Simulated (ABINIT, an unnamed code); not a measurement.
# W (Tungsten): phonons and their coupling to the electrons, part 5 of 7

How strong is the electron-phonon coupling in W (Tungsten)?

ABINIT 10.8.3; DFT PBE, scalar-relativistic, plane waves, PseudoDojo norm-conserving pseudopotentials.

So far. Step 7 (Dispersion): All branches are real along the path. Step 8 (Density of states): At 300 K the heat capacity has reached 95 % of the Dulong-Petit value. The relaxed cell has a = 3.184 Å (conventional setting).

**10. Coupling on the Fermi surface**

The double-delta sum over the Fermi surface is done by tetrahedra, which need no width.

The input, eph.abi:

```
# electron-phonon driver
optdriver 7
eph_task 1
getwfk_filepath "nscfo_WFK"
getddb_filepath "all_DDB"
getdvdb_filepath "all_DVDB"
ddb_ngqpt 4 4 4
eph_intmeth 2
eph_fsewin 0.15
symdynmat 0
dipdip 0
dipquad 0
quadquad 0
ph_ngqpt 12 12 12
ph_nqshift 1
ph_qshift 0.0 0.0 0.0
ph_intmeth 1
ph_smear 3.0 meV
ph_ndivsm 8
ph_nqpath 6
ph_qpath 
    0.0 0.0 0.0
    0.5 -0.5 0.5
    0.0 0.0 0.5
    0.0 0.0 0.0
    0.25 0.25 0.25
    0.5 -0.5 0.5
prtphdos 0

# basis, mesh and filling
ecut 31.0
ngkpt 24 24 24
nshiftk 1
shiftk 0.0 0.0 0.0
istwfk *1
occopt 7
tsmear 0.01
nband 13
nstep 100
diemac 1000000.0
prtebands 0
prtgsr 0

# cell and atoms
acell 5.211158293 5.211158293 5.211158293
rprim 
    -0.5773502692 0.5773502692 0.5773502692
    0.5773502692 -0.5773502692 0.5773502692
    0.5773502692 0.5773502692 -0.5773502692
ntypat 1
znucl 74
natom 1
typat 1
xred 
    0.0 0.0 0.0
pp_dirpath "./pseudo"
pseudos "W.upf"
```

Command:

```bash
> mrgdv merge all_DVDB dfpt_gammao_POT1 dfpt_qo_DS1_POT1 dfpt_qo_DS1_POT2 dfpt_qo_DS2_POT1 dfpt_qo_DS2_POT2 dfpt_qo_DS3_POT1 dfpt_qo_DS3_POT3 dfpt_qo_DS4_POT1 dfpt_qo_DS5_POT1 dfpt_qo_DS6_POT1 dfpt_qo_DS6_POT3 dfpt_qo_DS7_POT1
> OMP_NUM_THREADS=1 mpirun -n 4 abinit eph.abi > eph.log
```

eph.abo, the main output file:

```text
[banners, grids, parts of the stress and lines that vanish by symmetry left out]
- input  file    -> eph.abi
- output file    -> eph.abo
- root for input  files -> ephi
- root for output files -> epho

 Symmetries : space group Im -3 m (#229); Bravais cI (body-center cubic)
================================================================================
 Values of the parameters that define the memory need of the present run
     intxc =       0    ionmov =       0      iscf =       7    lmnmax =       8
     lnmax =       8     mgfft =      30  mpssoang =       4    mqgrid =    3001
     natom =       1  nloc_mem =       1    nspden =       1   nspinor =       1
    nsppol =       1      nsym =      48    n1xccc =    2501    ntypat =       1
    occopt =       7   xclevel =       2
-    mband =          13        mffmem =           1         mkmem =         104
       mpw =         935          nfft =       27000          nkpt =         413
================================================================================
================================================================================

--------------------------------------------------------------------------------
------------- Echo of variables that govern the present computation ------------
--------------------------------------------------------------------------------
-
- outvars: echo of selected default values
-   iomode0 =  0 , fftalg0 =312 , wfoptalg0 =  0
-
- outvars: echo of global parameters not present in the input file
-  max_nthreads =    1
-
 -outvars: echo values of preprocessed input variables --------
            acell      5.2111582930E+00  5.2111582930E+00  5.2111582930E+00 Bohr
              amu      1.83850000E+02
        ddb_ngqpt        4    4    4
           dipdip           0
          dipquad           0
             ecut      3.10000000E+01 Hartree
       eph_fsewin      1.50000000E-01 Hartree
-          fftalg         312
           istwfk        1    0    0    0    0    0    0    0    0    0
                         0    0    1    0    0    0    0    0    0    0
                         0    0    0    0    0    0    0    0    0    0
                         0    0    0    0    0    0    0    0    0    0
                         0    0    0    0    0    0    0    0    0    0
                       outvar_i_n : Printing only first  50 k-points.
              ixc     -101130
              kpt      0.00000000E+00  0.00000000E+00  0.00000000E+00
                       4.16666667E-02  0.00000000E+00  0.00000000E+00
                       8.33333333E-02  0.00000000E+00  0.00000000E+00
                       1.25000000E-01  0.00000000E+00  0.00000000E+00
                       [...]
                       outvar_i_n : Printing only first  50 k-points.
         kptrlatt       24    0    0      0   24    0      0    0   24
          kptrlen      1.25067799E+02
P           mkmem         104
            natom           1
            nband          13
            ngfft          30      30      30
             nkpt         413
            nstep         100
             nsym          48
           ntypat           1
              occ      2.000000  2.000000  2.000000  2.000000  2.000000  2.000000
                       2.000000  0.000000  0.000000  0.000000  0.000000  0.000000
                       0.000000
                       2.000000  2.000000  2.000000  2.000000  2.000000  2.000000
                       [...]
                       prtocc : prtvol=0, do not print more k-points.
           occopt           7
        optdriver           7
       ph_intmeth        1
        ph_ndivsm           8
         ph_ngqpt       12   12   12
        ph_nqpath           6
         ph_smear      1.10247967E-04 Hartree
        prtebands           0
           prtgsr           0
         prtphdos           0
         quadquad           0
            rprim     -5.7735026920E-01  5.7735026920E-01  5.7735026920E-01
                       5.7735026920E-01 -5.7735026920E-01  5.7735026920E-01
                       5.7735026920E-01  5.7735026920E-01 -5.7735026920E-01
          spgroup         229
        symdynmat        0
           symrel      1  0  0   0  1  0   0  0  1      -1  0  0   0 -1  0   0  0 -1
                      -1 -1 -1   0  0  1   0  1  0       1  1  1   0  0 -1   0 -1  0
                       0  1  0   1  0  0  -1 -1 -1       0 -1  0  -1  0  0   1  1  1
                       0  0  1  -1 -1 -1   1  0  0       0  0 -1   1  1  1  -1  0  0
                       [...]
            typat      1
              wtk        0.00007    0.00087    0.00087    0.00087    0.00087    0.00087
                         0.00087    0.00087    0.00087    0.00087    0.00087    0.00087
                         0.00043    0.00174    0.00347    0.00347    0.00347    0.00347
                         0.00347    0.00347    0.00347    0.00347    0.00347    0.00347
                       [...]
                       outvars : Printing only first  50 k-points.
            znucl       74.00000

================================================================================

 chkinp: Checking input parameters for consistency.

================================================================================
== DATASET  1 ==================================================================
-   mpi_nproc: 4, omp_nthreads: 1 (-1 if OMP is not activated)

--- !DatasetInfo
iteration_state: {dtset: 1, }
dimensions: {natom: 1, nkpt: 413, mband: 13, nsppol: 1, nspinor: 1, nspden: 1, mpw: 935, }
cutoff_energies: {ecut:  31.0, pawecutdg:  -1.0, }
electrons: {nelect:   1.40000000E+01, charge:   0.00000000E+00, occopt:   7.00000000E+00, tsmear:   1.00000000E-02, }
meta: {optdriver: 7, eph_task: 1, }
...

 mkfilename: getwfk from: nscfo_WFK

 mkfilename: getddb from: all_DDB

 mkfilename: getdvdb from: all_DVDB

- Reading GS states from WFK file: nscfo_WFK
- Reading DDB from file: all_DDB
- Reading DVDB from file: all_DVDB

  ==== Info on the Cryst% object ====
 Real(R)+Recip(G) space primitive vectors, cartesian coordinates (Bohr,Bohr^-1):
 R(1)= -3.0086636  3.0086636  3.0086636  G(1)=  0.0000000  0.1661867  0.1661867
 R(2)=  3.0086636 -3.0086636  3.0086636  G(2)=  0.1661867  0.0000000  0.1661867
 R(3)=  3.0086636  3.0086636 -3.0086636  G(3)=  0.1661867  0.1661867  0.0000000
 Unit cell volume ucvol=  1.0893838E+02 bohr^3
 Angles (23,13,12)=  1.09471221E+02  1.09471221E+02  1.09471221E+02 degrees
 Time-reversal symmetry is present
 Reduced atomic positions [iatom, xred, symbol]:
    1)    0.0000000  0.0000000  0.0000000   W

 DDB file with 8 blocks has been read.
- Cannot find dielectric tensor and Born effective charges in DDB file: all_DDB
 Values initialized with zeros.
- Cannot find quadrupole tensor in DDB file: all_DDB
 Values initialized with zeros.
       Homogeneous q point set in the B.Z.
 Grid q points  :       64
  1)   0.00000000E+00  0.00000000E+00  0.00000000E+00
  2)   2.50000000E-01  0.00000000E+00  0.00000000E+00
  3)   5.00000000E-01  0.00000000E+00  0.00000000E+00
  4)  -2.50000000E-01  0.00000000E+00  0.00000000E+00
  5)   0.00000000E+00  2.50000000E-01  0.00000000E+00
  6)   2.50000000E-01  2.50000000E-01  0.00000000E+00
  7)   5.00000000E-01  2.50000000E-01  0.00000000E+00
  8)  -2.50000000E-01  2.50000000E-01  0.00000000E+00
  9)   0.00000000E+00  5.00000000E-01  0.00000000E+00
 10)   2.50000000E-01  5.00000000E-01  0.00000000E+00
 11)   5.00000000E-01  5.00000000E-01  0.00000000E+00
 12)  -2.50000000E-01  5.00000000E-01  0.00000000E+00
 13)   0.00000000E+00 -2.50000000E-01  0.00000000E+00
 14)   2.50000000E-01 -2.50000000E-01  0.00000000E+00
[...]
58)   2.50000000E-01  5.00000000E-01 -2.50000000E-01
 59)   5.00000000E-01  5.00000000E-01 -2.50000000E-01
 60)  -2.50000000E-01  5.00000000E-01 -2.50000000E-01
 61)   0.00000000E+00 -2.50000000E-01 -2.50000000E-01
 62)   2.50000000E-01 -2.50000000E-01 -2.50000000E-01
 63)   5.00000000E-01 -2.50000000E-01 -2.50000000E-01
 64)  -2.50000000E-01 -2.50000000E-01 -2.50000000E-01

 The interatomic forces have been obtained

--- Pseudopotential description ------------------------------------------------
- pspini: atom type   1  psp file is ./pseudo/W.upf

   1.63903531E+02                                ecore*ucvol(ha*bohr**3)
--------------------------------------------------------------------------------

 Linear tetrahedron method.
 Mesh step:  10.0 (meV) with npts: 10447
 From emin: -60.6 to emax:  43.9 (eV)
 Number of k-points in the IBZ: 413
 Fermi level:   1.91914432E+01 (eV)
 Total electron DOS at Fermi level in states/eV:   3.96117063E-01
 Total number of electrons at eF:   14.0

- Writing electron DOS to file: epho_EDOS

 ==== Fermi surface info ====
 FS integration done with tetrahedron method
 Total number of k-points in the full mesh: 13824
 For spin: 1
    Number of BZ k-points close to the Fermi surface: 13805 [ 99.9 %]
    Maximum number of bands crossing the Fermi level: 6
    min band: 5
    Max band: 10

 q-point =    0.000000E+00    0.000000E+00    0.000000E+00
 Mode number    Frequency (Ha)  Linewidth (Ha)  Lambda(q,n)
    1        0.000000E+00    0.000000E+00    0.000000E+00
    2        0.000000E+00    0.000000E+00    0.000000E+00
    3        0.000000E+00    0.000000E+00    0.000000E+00

 q-point =    2.500000E-01    0.000000E+00    0.000000E+00
 Mode number    Frequency (Ha)  Linewidth (Ha)  Lambda(q,n)
    1        4.468103E-04    6.472490E-07    9.574165E-02
    2        4.494501E-04    4.680278E-07    6.842025E-02
    3        7.257483E-04    3.133900E-06    1.757070E-01

 q-point =    5.000000E-01    0.000000E+00    0.000000E+00
 Mode number    Frequency (Ha)  Linewidth (Ha)  Lambda(q,n)
    1        5.685451E-04    3.975147E-06    3.631611E-01
    2        6.699598E-04    5.312311E-07    3.495119E-02
    3        9.865218E-04    9.421184E-06    2.858696E-01

 q-point =    2.500000E-01    2.500000E-01    0.000000E+00
 Mode number    Frequency (Ha)  Linewidth (Ha)  Lambda(q,n)
    1        6.687322E-04    6.402061E-07    4.227574E-02
    2        7.480603E-04    3.851734E-07    2.032633E-02
    3        8.765668E-04    3.044730E-07    1.170185E-02

 q-point =    2.500000E-01    2.500000E-01    2.500000E-01
 Mode number    Frequency (Ha)  Linewidth (Ha)  Lambda(q,n)
    1        7.928672E-04    1.023913E-06    4.809923E-02
    2        7.928672E-04    1.023912E-06    4.809919E-02
[...]
q-point =   -2.500000E-01    2.500000E-01    2.500000E-01
 Mode number    Frequency (Ha)  Linewidth (Ha)  Lambda(q,n)
[...]
3        8.941714E-04    5.712784E-06    2.109999E-01

 q-point =    5.000000E-01    5.000000E-01    2.500000E-01
 Mode number    Frequency (Ha)  Linewidth (Ha)  Lambda(q,n)
    1        6.842658E-04    3.113476E-06    1.963684E-01
    2        8.344085E-04    5.589560E-07    2.370806E-02
    3        9.051585E-04    1.592082E-07    5.738418E-03

 q-point =    5.000000E-01    5.000000E-01    5.000000E-01
 Mode number    Frequency (Ha)  Linewidth (Ha)  Lambda(q,n)
    1        8.026256E-04    1.776005E-06    8.141306E-02
    2        8.026256E-04    1.775999E-06    8.141279E-02
    3        8.026256E-04    2.036000E-06    9.333136E-02

 lambda=   0.2643

== END DATASET(S) ==============================================================
================================================================================

 -outvars: echo values of variables after computation
            acell      5.2111582930E+00  5.2111582930E+00  5.2111582930E+00 Bohr
           etotal      0.0000000000E+00
            fcart      0.0000000000E+00  0.0000000000E+00  0.0000000000E+00
           strten      0.0000000000E+00  0.0000000000E+00  0.0000000000E+00
================================================================================
```

Numbers from this step:

* electron-phonon coupling constant: 0.2643
* density of states at the Fermi level: 0.3961 states/eV/cell
* logarithmic mean frequency weighted by the coupling: 212.2 K

Couplings of single modes at the solved wavevectors; frequencies and widths converted from Hartree. Mode couplings:

```
  q (fractions)  mode  frequency (cm⁻¹)  lambda  linewidth (GHz)
       0.25 0 0     1              98.1  0.0957             4.26
       0.25 0 0     2              98.6  0.0684             3.08
       0.25 0 0     3             159.3  0.1757            20.62
        0.5 0 0     1             124.8  0.3632            26.16
        0.5 0 0     2               147   0.035              3.5
        0.5 0 0     3             216.5  0.2859            61.99
    0.25 0.25 0     1             146.8  0.0423             4.21
    0.25 0.25 0     2             164.2  0.0203             2.53
    0.25 0.25 0     3             192.4  0.0117                2
 0.25 0.25 0.25     1               174  0.0481             6.74
 0.25 0.25 0.25     2               174  0.0481             6.74
 0.25 0.25 0.25     3               174  0.0481             6.74
-0.25 0.25 0.25     1             127.4  0.2022            15.19
-0.25 0.25 0.25     2             127.4  0.2022            15.19
-0.25 0.25 0.25     3             196.2   0.211            37.59
   0.5 0.5 0.25     1             150.2  0.1964            20.49
   0.5 0.5 0.25     2             183.1  0.0237             3.68
   0.5 0.5 0.25     3             198.7  0.0057             1.05
    0.5 0.5 0.5     1             176.2  0.0814            11.69
    0.5 0.5 0.5     2             176.2  0.0814            11.69
    0.5 0.5 0.5     3             176.2  0.0933             13.4
```

ω_log is not in the output file: it is worked out here from the mode couplings with the weights of the stars. The run also writes an interpolated α²F; it is smeared by 3 meV, which distorts soft spectra, and is not used here.

λ sums to 0.26 on the q mesh, where the acoustic modes at Γ count as zero; the strongest single coupling, 0.36, is that of mode 1 at q = (0.5 0 0) (the Gaussian sums give totals of 0.24 and 0.38).

(Continued in part 6 of 7.)

[Host names and launcher messages were left out of these logs when they were recorded.]

[Logs are printed without paths, hosts, clocks, repeated set-up lines and the standing remarks that a program may print on its own settings, such as how far it seeks lower states.]

[Hosts, paths, dates, database ids (printed as entryN), source tags and the programs' standing remarks are cut or masked in the printed files.]
